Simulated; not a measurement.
**The substitutional impurity Tl_Al in AlN (P6_3mc) at charge +1**

One charge state (+1) of a substitutional impurity in AlN (P6_3mc), run in a cell of 72 host atoms with 1 Al taken out and 1 Tl put in.

Program: an electronic-structure code. Level of theory: plane-wave PAW DFT, r2SCAN; relaxation and single points of a defect supercell at fixed charge in a uniform background. Results are calculated unless marked as measured.

## 1. Set-up

The cell holds 72 atoms: 35 Al, 36 N and 1 Tl. Its edges and angles: a = 9.320 Å, b = 9.320 Å, c = 9.956 Å, α = 90.0°, β = 90.0°, γ = 120.0°. It derives from AlN (space group P6_3mc). Nearest the centre at fractional (0.444, 0.556, 0.500): Tl34 at 0.00 Å, N11 at 1.89 Å, N43 at 1.89 Å, N35 at 1.89 Å, N40 at 1.90 Å, Al9 at 3.07 Å, Al13 at 3.07 Å, Al41 at 3.07 Å. The cell carries charge +1.

As a file:

```xyz
72
Lattice="9.3196 0.0000 0.0000 -4.6598 8.0710 0.0000 0.0000 0.0000 9.9565" Properties=species:S:1:pos:R:3 pbc="T T T"
Al    1.5533    0.8968    2.4852
Al    0.0000    1.7936    4.9743
N     1.5533    0.8968    4.3848
N     0.0000    1.7936    1.8957
Al    1.5533    0.8968    7.4634
Al    0.0000    1.7936    9.9525
N     1.5533    0.8968    9.3631
N     0.0000    1.7936    6.8739
Al    0.0000    3.5871    2.4852
Al   -1.5533    4.4839    4.9743
N     0.0000    3.5871    4.3848
N    -1.5533    4.4839    1.8957
Al    0.0000    3.5871    7.4634
Al   -1.5533    4.4839    9.9525
N     0.0000    3.5871    9.3631
N    -1.5533    4.4839    6.8739
Al   -1.5533    6.2774    2.4852
Al   -3.1065    7.1742    4.9743
N    -1.5533    6.2774    4.3848
N    -3.1065    7.1742    1.8957
Al   -1.5533    6.2774    7.4634
Al   -3.1065    7.1742    9.9525
N    -1.5533    6.2774    9.3631
N    -3.1065    7.1742    6.8739
Al    4.6598    0.8968    2.4852
Al    3.1065    1.7936    4.9743
N     4.6598    0.8968    4.3848
N     3.1065    1.7936    1.8957
Al    4.6598    0.8968    7.4634
Al    3.1065    1.7936    9.9525
N     4.6598    0.8968    9.3631
N     3.1065    1.7936    6.8739
Al    3.1065    3.5871    2.4852
Tl    1.5533    4.4839    4.9743
N     3.1065    3.5871    4.3848
N     1.5533    4.4839    1.8957
Al    3.1065    3.5871    7.4634
Al    1.5533    4.4839    9.9525
N     3.1065    3.5871    9.3631
N     1.5533    4.4839    6.8739
Al    1.5533    6.2774    2.4852
Al    0.0000    7.1742    4.9743
N     1.5533    6.2774    4.3848
N     0.0000    7.1742    1.8957
Al    1.5533    6.2774    7.4634
Al    0.0000    7.1742    9.9525
N     1.5533    6.2774    9.3631
N     0.0000    7.1742    6.8739
Al    7.7663    0.8968    2.4852
Al    6.2130    1.7936    4.9743
N     7.7663    0.8968    4.3848
N     6.2130    1.7936    1.8957
Al    7.7663    0.8968    7.4634
Al    6.2130    1.7936    9.9525
N     7.7663    0.8968    9.3631
N     6.2130    1.7936    6.8739
Al    6.2130    3.5871    2.4852
Al    4.6598    4.4839    4.9743
N     6.2130    3.5871    4.3848
N     4.6598    4.4839    1.8957
Al    6.2130    3.5871    7.4634
Al    4.6598    4.4839    9.9525
N     6.2130    3.5871    9.3631
N     4.6598    4.4839    6.8739
Al    4.6598    6.2774    2.4852
Al    3.1065    7.1742    4.9743
N     4.6598    6.2774    4.3848
N     3.1065    7.1742    1.8957
Al    4.6598    6.2774    7.4634
Al    3.1065    7.1742    9.9525
N     4.6598    6.2774    9.3631
N     3.1065    7.1742    6.8739
```

Screening for the image-charge correction: ε∞ = (4.49, 4.49, 4.72), ε0 = (8.15, 8.15, 9.65), computed on the host (DFPT, PBEsol, on the r2SCAN cell), and a cell off the functional's own equilibrium shifts the ionic part.

The cell's shortest repeat is 9.3 Å.

The total moment is held at 1 μB.

## 2. Relaxation, r2SCAN

Each atom starts 0.05 Å or so off its site in a random direction: a symmetric start keeps its symmetry, and would miss off-centre moves and Jahn–Teller distortions. Forces are taken at one point at (¼, ¼, ¼). The cell holds 1 electron fewer than the neutral one, with a uniform background that keeps it neutral on the whole. The electron count is odd, so at least one spin is unpaired; this run locks the moment at 1 μB.

File qp1_M1.relax/input.yaml:

```yaml
crystal:
  lattice:
    - [9.31956554, 9.0e-08, 0.0]
    - [-4.65978284, 8.07098046, 0.0]
    - [0.0, 0.0, 9.95647772]
  atoms:
    - { symbol: Al, position: [0.22222222, 0.11111111, 0.24960167] }
    - { symbol: Al, position: [0.11111111, 0.22222222, 0.49960167] }
    - { symbol: "N", position: [0.22222222, 0.11111111, 0.44039833] }
    - { symbol: "N", position: [0.11111111, 0.22222222, 0.19039833] }
    - { symbol: Al, position: [0.22222222, 0.11111111, 0.74960167] }
    - { symbol: Al, position: [0.11111111, 0.22222222, 0.99960167] }
    - { symbol: "N", position: [0.22222222, 0.11111111, 0.94039833] }
    - { symbol: "N", position: [0.11111111, 0.22222222, 0.69039833] }
    - { symbol: Al, position: [0.22222222, 0.44444444, 0.24960167] }
    - { symbol: Al, position: [0.11111111, 0.55555556, 0.49960167] }
    - { symbol: "N", position: [0.22222222, 0.44444444, 0.44039833] }
    - { symbol: "N", position: [0.11111111, 0.55555556, 0.19039833] }
    - { symbol: Al, position: [0.22222222, 0.44444444, 0.74960167] }
    - { symbol: Al, position: [0.11111111, 0.55555556, 0.99960167] }
    - { symbol: "N", position: [0.22222222, 0.44444444, 0.94039833] }
    - { symbol: "N", position: [0.11111111, 0.55555556, 0.69039833] }
    - { symbol: Al, position: [0.22222222, 0.77777778, 0.24960167] }
    - { symbol: Al, position: [0.11111111, 0.88888889, 0.49960167] }
    - { symbol: "N", position: [0.22222222, 0.77777778, 0.44039833] }
    - { symbol: "N", position: [0.11111111, 0.88888889, 0.19039833] }
    - { symbol: Al, position: [0.22222222, 0.77777778, 0.74960167] }
    - { symbol: Al, position: [0.11111111, 0.88888889, 0.99960167] }
    - { symbol: "N", position: [0.22222222, 0.77777778, 0.94039833] }
    - { symbol: "N", position: [0.11111111, 0.88888889, 0.69039833] }
    - { symbol: Al, position: [0.55555556, 0.11111111, 0.24960167] }
    - { symbol: Al, position: [0.44444444, 0.22222222, 0.49960167] }
    - { symbol: "N", position: [0.55555556, 0.11111111, 0.44039833] }
    - { symbol: "N", position: [0.44444444, 0.22222222, 0.19039833] }
    - { symbol: Al, position: [0.55555556, 0.11111111, 0.74960167] }
    - { symbol: Al, position: [0.44444444, 0.22222222, 0.99960167] }
    - { symbol: "N", position: [0.55555556, 0.11111111, 0.94039833] }
    - { symbol: "N", position: [0.44444444, 0.22222222, 0.69039833] }
    - { symbol: Al, position: [0.55555556, 0.44444444, 0.24960167] }
    - { symbol: Tl, position: [0.44444444, 0.55555556, 0.49960167] }
    - { symbol: "N", position: [0.55555556, 0.44444444, 0.44039833] }
    - { symbol: "N", position: [0.44444444, 0.55555556, 0.19039833] }
    - { symbol: Al, position: [0.55555556, 0.44444444, 0.74960167] }
    - { symbol: Al, position: [0.44444444, 0.55555556, 0.99960167] }
    - { symbol: "N", position: [0.55555556, 0.44444444, 0.94039833] }
    - { symbol: "N", position: [0.44444444, 0.55555556, 0.69039833] }
    - { symbol: Al, position: [0.55555556, 0.77777778, 0.24960167] }
    - { symbol: Al, position: [0.44444444, 0.88888889, 0.49960167] }
    - { symbol: "N", position: [0.55555556, 0.77777778, 0.44039833] }
    - { symbol: "N", position: [0.44444444, 0.88888889, 0.19039833] }
    - { symbol: Al, position: [0.55555556, 0.77777778, 0.74960167] }
    - { symbol: Al, position: [0.44444444, 0.88888889, 0.99960167] }
    - { symbol: "N", position: [0.55555556, 0.77777778, 0.94039833] }
    - { symbol: "N", position: [0.44444444, 0.88888889, 0.69039833] }
    - { symbol: Al, position: [0.88888889, 0.11111111, 0.24960167] }
    - { symbol: Al, position: [0.77777778, 0.22222222, 0.49960167] }
    - { symbol: "N", position: [0.88888889, 0.11111111, 0.44039833] }
    - { symbol: "N", position: [0.77777778, 0.22222222, 0.19039833] }
    - { symbol: Al, position: [0.88888889, 0.11111111, 0.74960167] }
    - { symbol: Al, position: [0.77777778, 0.22222222, 0.99960167] }
    - { symbol: "N", position: [0.88888889, 0.11111111, 0.94039833] }
    - { symbol: "N", position: [0.77777778, 0.22222222, 0.69039833] }
    - { symbol: Al, position: [0.88888889, 0.44444444, 0.24960167] }
    - { symbol: Al, position: [0.77777778, 0.55555556, 0.49960167] }
    - { symbol: "N", position: [0.88888889, 0.44444444, 0.44039833] }
    - { symbol: "N", position: [0.77777778, 0.55555556, 0.19039833] }
    - { symbol: Al, position: [0.88888889, 0.44444444, 0.74960167] }
    - { symbol: Al, position: [0.77777778, 0.55555556, 0.99960167] }
    - { symbol: "N", position: [0.88888889, 0.44444444, 0.94039833] }
    - { symbol: "N", position: [0.77777778, 0.55555556, 0.69039833] }
    - { symbol: Al, position: [0.88888889, 0.77777778, 0.24960167] }
    - { symbol: Al, position: [0.77777778, 0.88888889, 0.49960167] }
    - { symbol: "N", position: [0.88888889, 0.77777778, 0.44039833] }
    - { symbol: "N", position: [0.77777778, 0.88888889, 0.19039833] }
    - { symbol: Al, position: [0.88888889, 0.77777778, 0.74960167] }
    - { symbol: Al, position: [0.77777778, 0.88888889, 0.99960167] }
    - { symbol: "N", position: [0.88888889, 0.77777778, 0.94039833] }
    - { symbol: "N", position: [0.77777778, 0.88888889, 0.69039833] }
  host:
    repeats: [3, 3, 2]
    atoms:
      - { symbol: Al, position: [0.66666667, 0.33333333, 0.49920333] }
      - { symbol: Al, position: [0.33333333, 0.66666667, 0.99920333] }
      - { symbol: "N", position: [0.66666667, 0.33333333, 0.88079667] }
      - { symbol: "N", position: [0.33333333, 0.66666667, 0.38079667] }
total_charge: 1
basis:
  ecutwfc: 500
  xc_grid: 2
hamiltonian:
  xc: r2scan
  pseudopotentials: { kind: paw, paw: { folder: soft_1 } }
kpoints:
  mp_grid: { grid: [1, 1, 1], shift: [0.25, 0.25, 0.25] }
magnetization:
  spin_polarized: true
  initial_magnetization: 1
  spin_locking: { lock_magnetization: hard }
scf:
  occupations: { method: fixed }
  max_iter: 60
output:
  forces: true
  charged_corrections:
    epsilon: [4.49, 4.49, 4.72]
    static_epsilon: [8.15, 8.15, 9.65]
    defect_position: [0.444444, 0.555556, 0.499602]
relax:
  f_tol: 0.02
  max_steps: 80
  random_displacement: { amplitude: 0.05, seed: 4940 }
checkpoint:
  write: "../qp1_M1.relax.run"
  compress: false
  write_wavefunctions: true
  write_every: 100000
```

Command:

```console
dft run input.yaml --threads 4 --pin off --max-ram 15073MiB --backend cpu --events-out ev --progress --plain --runs-dir out
```

Numbers of over 12 decimals in the logs are rounded to 6 here.

Log:

```text
[... repeated set-up lines and file paths are left out, and long positions are rounded to six places ...]
Warning: This run holds its total moment fixed (magnetization.spin_locking.lock_magnetization: hard) and mixes its density by anderson or broyden (scf.mixing.algorithm, typed or taken by auto). [...]
Engine: dft, aarch64-unknown-linux-gnu
Pseudopotentials: kind: paw
Pseudopotential: Al, paw, valence charge 3, recommended cutoff 500 eV (meta_gga), soft_1/Al.paw
Pseudopotential: N, paw, valence charge 5, recommended cutoff 500 eV (meta_gga), soft_1/N.paw
Pseudopotential: Tl, paw, valence charge 13, recommended cutoff 500 eV (meta_gga), soft_1/Tl.paw
Functional definition: r2SCAN
  parameter k0 = 0.174
  parameter k1 = 0.065
  parameter a1 = 4.9479
  exchange = r2scan_x(k0 = k0, k1 = k1, a1 = a1)
  correlation = r2scan_c
Crystal: 72 atoms, lattice volume = 748.907 Å³
Basis set: ecut = 500 eV, 18913 PW (Γ), exchange–correlation on 144×144×150 points (8 copies of the dense FFT grid, shifted against one another)
Bands: 221, of which v1, the nominal top of the filled ones, is band 149 counted from 1 (148 counted from 0)
Symmetry: 1 space group operations
k-points: 1
Non-local potential: Al, projectors of the file, l = 0: 2, l = 1: 2, l = 2: 1
Non-local potential: N, projectors of the file, l = 0: 2, l = 1: 2, l = 2: 1
Non-local potential: Tl, projectors of the file, l = 0: 2, l = 1: 2, l = 2: 2, l = 3: 1
PAW form: soft (Blöchl's): semilocal exchange-correlation on the pseudo side does not see the compensation charge
PAW frozen core: Al, regenerated for the run's functional (the file was generated under x = pbe(κ = 0.804, μ = 0.219515), c = pbe(β = 0.066725))
PAW frozen core: N, regenerated for the run's functional (the file was generated under x = pbe(κ = 0.804, μ = 0.219515), c = pbe(β = 0.066725))
PAW frozen core: Tl, regenerated for the run's functional (the file was generated under x = pbe(κ = 0.804, μ = 0.219515), c = pbe(β = 0.066725))
PAW one-centre angular grid: Al, 302 points (default); XC on 160 Gauss nodes
PAW one-centre angular grid: N, 302 points (default); XC on 160 Gauss nodes
PAW one-centre angular grid: Tl, 590 points (default); XC on 160 Gauss nodes
Initial density: superposition of atomic densities (chi_scale 0.1, normalization cell, long waves kept (reshape's long-wave potential 0.34 eV rms))
Starting moments: Σ|m| = 1 μB on 72 of 72 sites
Initial wavefunctions: pseudopotential atomic-orbital guess
Functional: x = r2scan, c = r2scan; τ floored in thin density (d = 2e-4 eV/Å³)
SCF iter   1: F=—  HF=-44381.240085 eV  |F-HF|=—  |Δ(HF+E_count)|=         —  Δρ=6.88e-2 (↑6.88e-2 ↓6.76e-2)  dr2=1.73e2  dr2_τ=4.91e0  dr2_m=4.45e-2  M=1.000 μB ∫|m|=1.004 μB  β_m=1.20  ethr=3.10e-3  ⟨swp⟩=4.0  Hψ=1512  notcnv=0  defer=134
preconditioner: auto → Resta (q_TF=auto, 2.339 Å⁻¹)  ε∞=3.3  [insulator: Δε(μ)=0.032 eV  Ē_g=15.426 eV  n_scr=162 (ndim 8)  ℏωp=23.4 eV  f_vac=0.000  ε∞_Penn≈3.3]
spin=Collinear: Resta preconditioning applied to the charge; magnetization (m = ρ↑ − ρ↓) channel mixes plain (no charge-response kernel on spin).
SCF iter   2: F=—  HF=-44346.348668 eV  |F-HF|=—  |Δ(HF+E_count)|=    3.49e1  Δρ=3.54e-2 (↑3.54e-2 ↓3.52e-2)  dr2=4.69e1  dr2_τ=3.84e-1  dr2_m=2.06e-2  M=1.000 μB ∫|m|=1.151 μB  β_m=1.20  ethr=3.10e-3  ⟨swp⟩=3.0  Hψ=770  notcnv=0  defer=139  κ⁻¹=1.0e0(r=1)
SCF iter   3: F=—  HF=-44341.571947 eV  |F-HF|=—  |Δ(HF+E_count)|=    4.78e0  Δρ=1.83e-2 (↑1.76e-2 ↓1.83e-2)  dr2=6.11e0  dr2_τ=6.56e-2  dr2_m=4.55e-2  M=1.000 μB ∫|m|=1.248 μB  β_m=1.20  ethr=3.10e-3  ⟨swp⟩=3.0  Hψ=621  notcnv=0  defer=138  κ⁻¹=6.7e-2(r=2)
SCF iter   4: F=—  HF=-44342.152080 eV  |F-HF|=—  |Δ(HF+E_count)|=   5.80e-1  Δρ=1.23e-2 (↑1.23e-2 ↓1.22e-2)  dr2=2.32e0  dr2_τ=3.34e-2  dr2_m=2.12e-3  M=1.000 μB ∫|m|=1.174 μB  β_m=1.20  ethr=2.06e-3  ⟨swp⟩=2.0  Hψ=467  notcnv=0  defer=140  κ⁻¹=8.6e-3(r=3)
SCF iter   5: F=—  HF=-44342.368391 eV  |F-HF|=—  |Δ(HF+E_count)|=   2.16e-1  Δρ=4.05e-3 (↑2.99e-3 ↓4.05e-3)  dr2=3.02e-1  dr2_τ=4.35e-3  dr2_m=1.09e-2  M=1.000 μB ∫|m|=1.179 μB  β_m=1.20  ethr=7.80e-4  ⟨swp⟩=3.0  Hψ=423  notcnv=0  defer=140  κ⁻¹=1.1e-3(r=4)
SCF iter   6: F=—  HF=-44342.371286 eV  |F-HF|=—  |Δ(HF+E_count)|=   2.89e-3  Δρ=1.73e-3 (↑1.71e-3 ↓1.73e-3)  dr2=5.91e-2  dr2_τ=1.26e-3  dr2_m=2.98e-4  M=1.000 μB ∫|m|=1.167 μB  β_m=1.20  ethr=1.02e-4  ⟨swp⟩=2.0  Hψ=759  notcnv=0  defer=141  κ⁻¹=9.8e-4(r=5)
SCF iter   7: F=—  HF=-44342.383182 eV  |F-HF|=—  |Δ(HF+E_count)|=   1.19e-2  Δρ=7.36e-4 (↑6.67e-4 ↓7.36e-4)  dr2=7.68e-3  dr2_τ=1.80e-4  dr2_m=4.56e-4  M=1.000 μB ∫|m|=1.165 μB  β_m=1.20  ethr=1.99e-5  ⟨swp⟩=3.5  Hψ=611  notcnv=0  defer=141  κ⁻¹=5.9e-5(r=6)
SCF iter   8: F=—  HF=-44342.383739 eV  |F-HF|=—  |Δ(HF+E_count)|=   5.57e-4  Δρ=4.60e-4 (↑4.54e-4 ↓4.60e-4)  dr2=3.03e-3  dr2_τ=5.79e-5  dr2_m=1.82e-5  M=1.000 μB ∫|m|=1.165 μB  β_m=1.20  ethr=2.59e-6  ⟨swp⟩=2.5  Hψ=610  notcnv=0  defer=141  κ⁻¹=1.3e-5(r=7)
SCF iter   9: F=—  HF=-44342.384145 eV  |F-HF|=—  |Δ(HF+E_count)|=   4.06e-4  Δρ=1.84e-4 (↑1.62e-4 ↓1.84e-4)  dr2=5.04e-4  dr2_τ=9.82e-6  dr2_m=3.25e-5  M=1.000 μB ∫|m|=1.165 μB  β_m=1.20  ethr=1.02e-6  ⟨swp⟩=2.0  Hψ=674  notcnv=0  defer=141  κ⁻¹=2.7e-6(r=8)
[...]
relax step   6: F+E_penalty+E_count = -44347.55601634 eV  Δ(F+E_penalty+E_count) = -4.809e-4 eV  max|allowed force component| = 1.714e-2 eV/Å  Δτ_max = 0.0024 Å  (8 SCF iters, accepted)
NSCF: frozen V_eff on 1 k-points
the band table was solved once a step of the walk had ended and its energy, with any forces and stress, was formed, with the checks that follow a solve (2400 applications of the Hamiltonian). They found nothing against the state; [...]
iter 1 solved again at ethr=3.79e-12 eV; its pass at ethr=3.10e-3 eV (dr2=1.12e-8 eV) is discarded
SCF iter   1: F=—  HF=-44347.556016 eV  |F-HF|=—  |Δ(HF+E_count)|=         —  Δρ=8.54e-7 (↑6.92e-7 ↓8.54e-7)  dr2=1.12e-8  dr2_τ=1.46e-10  dr2_m=3.51e-10  M=1.000 μB ∫|m|=1.195 μB  β_m=1.20  ethr=3.79e-12  ⟨swp⟩=1.0  Hψ=1234  notcnv=0
SCF iter   2: F=-44347.556016 eV  HF=-44347.556016 eV  |F-HF|=2.17e-9  |Δ(HF+E_count)|=   2.27e-9  Δρ=5.56e-7 (↑5.04e-7 ↓5.56e-7)  dr2=5.23e-9  dr2_τ=5.62e-11  dr2_m=4.22e-11  M=1.000 μB ∫|m|=1.195 μB  ethr=3.77e-12  ⟨swp⟩=2.0  Hψ=747  notcnv=0
SCF 7 converged in 2 iterations: F = -44347.556016 eV  dr2 = 5.23e-9
NSCF: frozen V_eff on 1 k-points
the band table was solved once a step of the walk had ended and its energy, with any forces and stress, was formed, with the checks that follow a solve (1579 applications of the Hamiltonian). They found nothing against the state; [...]
SCF converged after 2 iterations
Stability not checked: this state was not tested for a lower state beside it, because the mixer in use, unlike msr1, does not test its closes by its own steps (another_mixer; see scf.mixing.algorithm and scf.lower_state_search)
Magnetization: 1.0000 μB (149.0000 up, 148.0000 down)
Absolute magnetization: 1.2007 μB (∫|ρ↑−ρ↓|, with the PAW one-centre terms)
Spin contamination: 0.0061 ħ² per cell (⟨S²⟩ above its minimum at these occupations)
Per-site moments (μB) at R_I (Å): [(0.000115687, 0.776551), (-7.174670752614757e-5, 0.762572), (0.00514834, 0.776388), [... 69 left out ...]
Free energy (F): -44347.556016 eV
Harris-Foulkes:  -44347.556016 eV  (|F-HF|=2.17e-9)
Internal energy: -44347.556016 eV  (E = F + TS)
E sigma→0 (E₀):  -44347.556016 eV
Fermi energy:    7.007180 (↑ 6.960235, ↓ 7.007180) eV
--- Per-component energies (eV) ---
  E_band       = 445.259437
  E_kinetic    = 5919.331849
  E_local      = -8618.834227  (includes V_loc(G=0)·N_el)
  E_nonlocal   = 1881.824477
  E_hartree    = 3250.321526
  E_xc         = -3594.448615
  E_vxc        = -4331.589405  (∫ρ·V_xc dr)
  E_paw        = -31524.298877  (= ΣΔE_a)
  E_vpaw       = -1139.601814  (= ΣTr[D̂ρ^β])
  E_aug_tail   = 0.000347  (compensation charges beyond the density's cutoff)
  E_vtau       = 233.485047  (kinetic-family band-sum trace: ∫τ·v_τ [+ j·A + Jᵃ·Aᵃ] dr)
  E_ewald      = -11659.323933
  E_core_change = -2.128563  (= ΣΔE_core)
  E_smearing   = -0.000000  (= −TS)
  E_closure    = -0.000000  (closes the sum)
  E_deformation_potential = 17.520294  (in the stress; not in F)
  Σ components = -44347.556016   (vs F -44347.556016, Δ=0.00e0)
--- Forces (eV/Å), atoms counted from 1 ---
  atom   1  Al    -0.00313183     0.00125086    -0.00362789
  atom   2  Al    -0.00049922     0.00773783    -0.00365937
  [... 6 atoms left out ...]
  atom   9  Al     0.00371794     0.00292660     0.00037063
  [... 1 atom left out ...]
  atom  11  N     -0.00219426    -0.00343193    -0.00505298
  [... 1 atom left out ...]
  atom  13  Al     0.00029249    -0.00069809     0.00375223
  [... 20 atoms left out ...]
  atom  34  Tl    -0.00128978     0.00273939     0.01711929
  atom  35  N      0.00316720    -0.00151511    -0.00573679
  [... 1 atom left out ...]
  atom  37  Al    -0.00399834     0.00126653     0.00781815
  [... 2 atoms left out ...]
  atom  40  N      0.00159218     0.00105495    -0.00761631
  atom  41  Al     0.00151870    -0.00766480    -0.00165807
  [... 1 atom left out ...]
  atom  43  N     -0.00010229    -0.00082193    -0.00374001
  [... 1 atom left out ...]
  atom  45  Al    -0.00086967    -0.00253088     0.00227460
  [... 27 atoms left out ...]
  max |Σ_I F_I| component: 5.66e-3 eV/Å
--- Charged-cell corrections in eV (Makov–Payne, q = +1.000 e, ε = [8.150, 8.150, 9.650]) ---
  F (periodic)     = -44347.556016  (uncorrected; the corrections below are reported, never added to it)
  E_corr1          = +0.262777  (monopole, q²α_M/2ε̄L, of the cell on which ε is isotropic)
  F Makov-Payne    = -44347.293239  (F + E_corr1; no measured alignment; for a localised charge, not one spread in a band: unchecked)
  no potential alignment in this run, which stands beside a crystal: run the host's input off dft write-host-input, and read the two finished runs by dft place-levels (neither reads a slab, a wire or a sheet, whose cell leaves a vacuum)
--- Band table (eV) ---
  k-point 0 ↑: bands = ["-8.6235", "-8.3412", "-8.1935", "-8.1582", [... 213 left out ...] "18.0976", "18.2476", "18.3101", "18.3271"]
  k-point 0 ↓: bands = ["-8.5246", "-8.2303", "-8.1692", "-8.0910", [... 213 left out ...] "18.1079", "18.2600", "18.3304", "18.3487"]
--- Relaxed structure (6 steps of the walk, 6 accepted, 0 SCFs on fresh bases) ---
  F+E_penalty+E_count = -44347.55601634 eV   max|allowed force component| = 1.714e-2 eV/Å
  atoms:
    - { symbol: Al, position: [0.222247, 0.111062, 0.250080] }
    - { symbol: Al, position: [0.106209, 0.216809, 0.501019] }
    [... 6 atoms left out ...]
    - { symbol: Al, position: [0.216810, 0.441859, 0.244666] }
    [... 1 atom left out ...]
    - { symbol: N, position: [0.191704, 0.428905, 0.433607] }
    [... 1 atom left out ...]
    - { symbol: Al, position: [0.214221, 0.440706, 0.756131] }
    [... 20 atoms left out ...]
    - { symbol: Tl, position: [0.443677, 0.556934, 0.495567] }
    - { symbol: N, position: [0.569775, 0.430979, 0.433925] }
    [... 1 atom left out ...]
    - { symbol: Al, position: [0.559825, 0.440831, 0.756330] }
    [... 2 atoms left out ...]
    - { symbol: N, position: [0.444978, 0.556080, 0.721514] }
    - { symbol: Al, position: [0.558767, 0.783745, 0.244534] }
    [... 1 atom left out ...]
    - { symbol: N, position: [0.571937, 0.809250, 0.433749] }
    [... 1 atom left out ...]
    - { symbol: Al, position: [0.560129, 0.786523, 0.756543] }
    [... 27 atoms left out ...]
```

Elapsed: 3.5 min, on 4 threads of Arm Neoverse V2, shared host; peak memory 2.8 GiB; 14 min of CPU time.

(Continued in part 2 of 2.)

[Logs are printed without paths, hosts, clocks, repeated set-up lines and the standing remarks that a program may print on its own settings, such as how far it seeks lower states.]

[Hosts, paths, dates, database ids (printed as entryN), source tags and the programs' standing remarks are cut or masked in the printed files.]

[A defect's name tells the site on which it was built; relaxed atoms can leave that site.]

[For some hosts the program warned that the k-mesh of the response run may be too coarse for force constants and the static dielectric constant; such warnings are not shown here.]
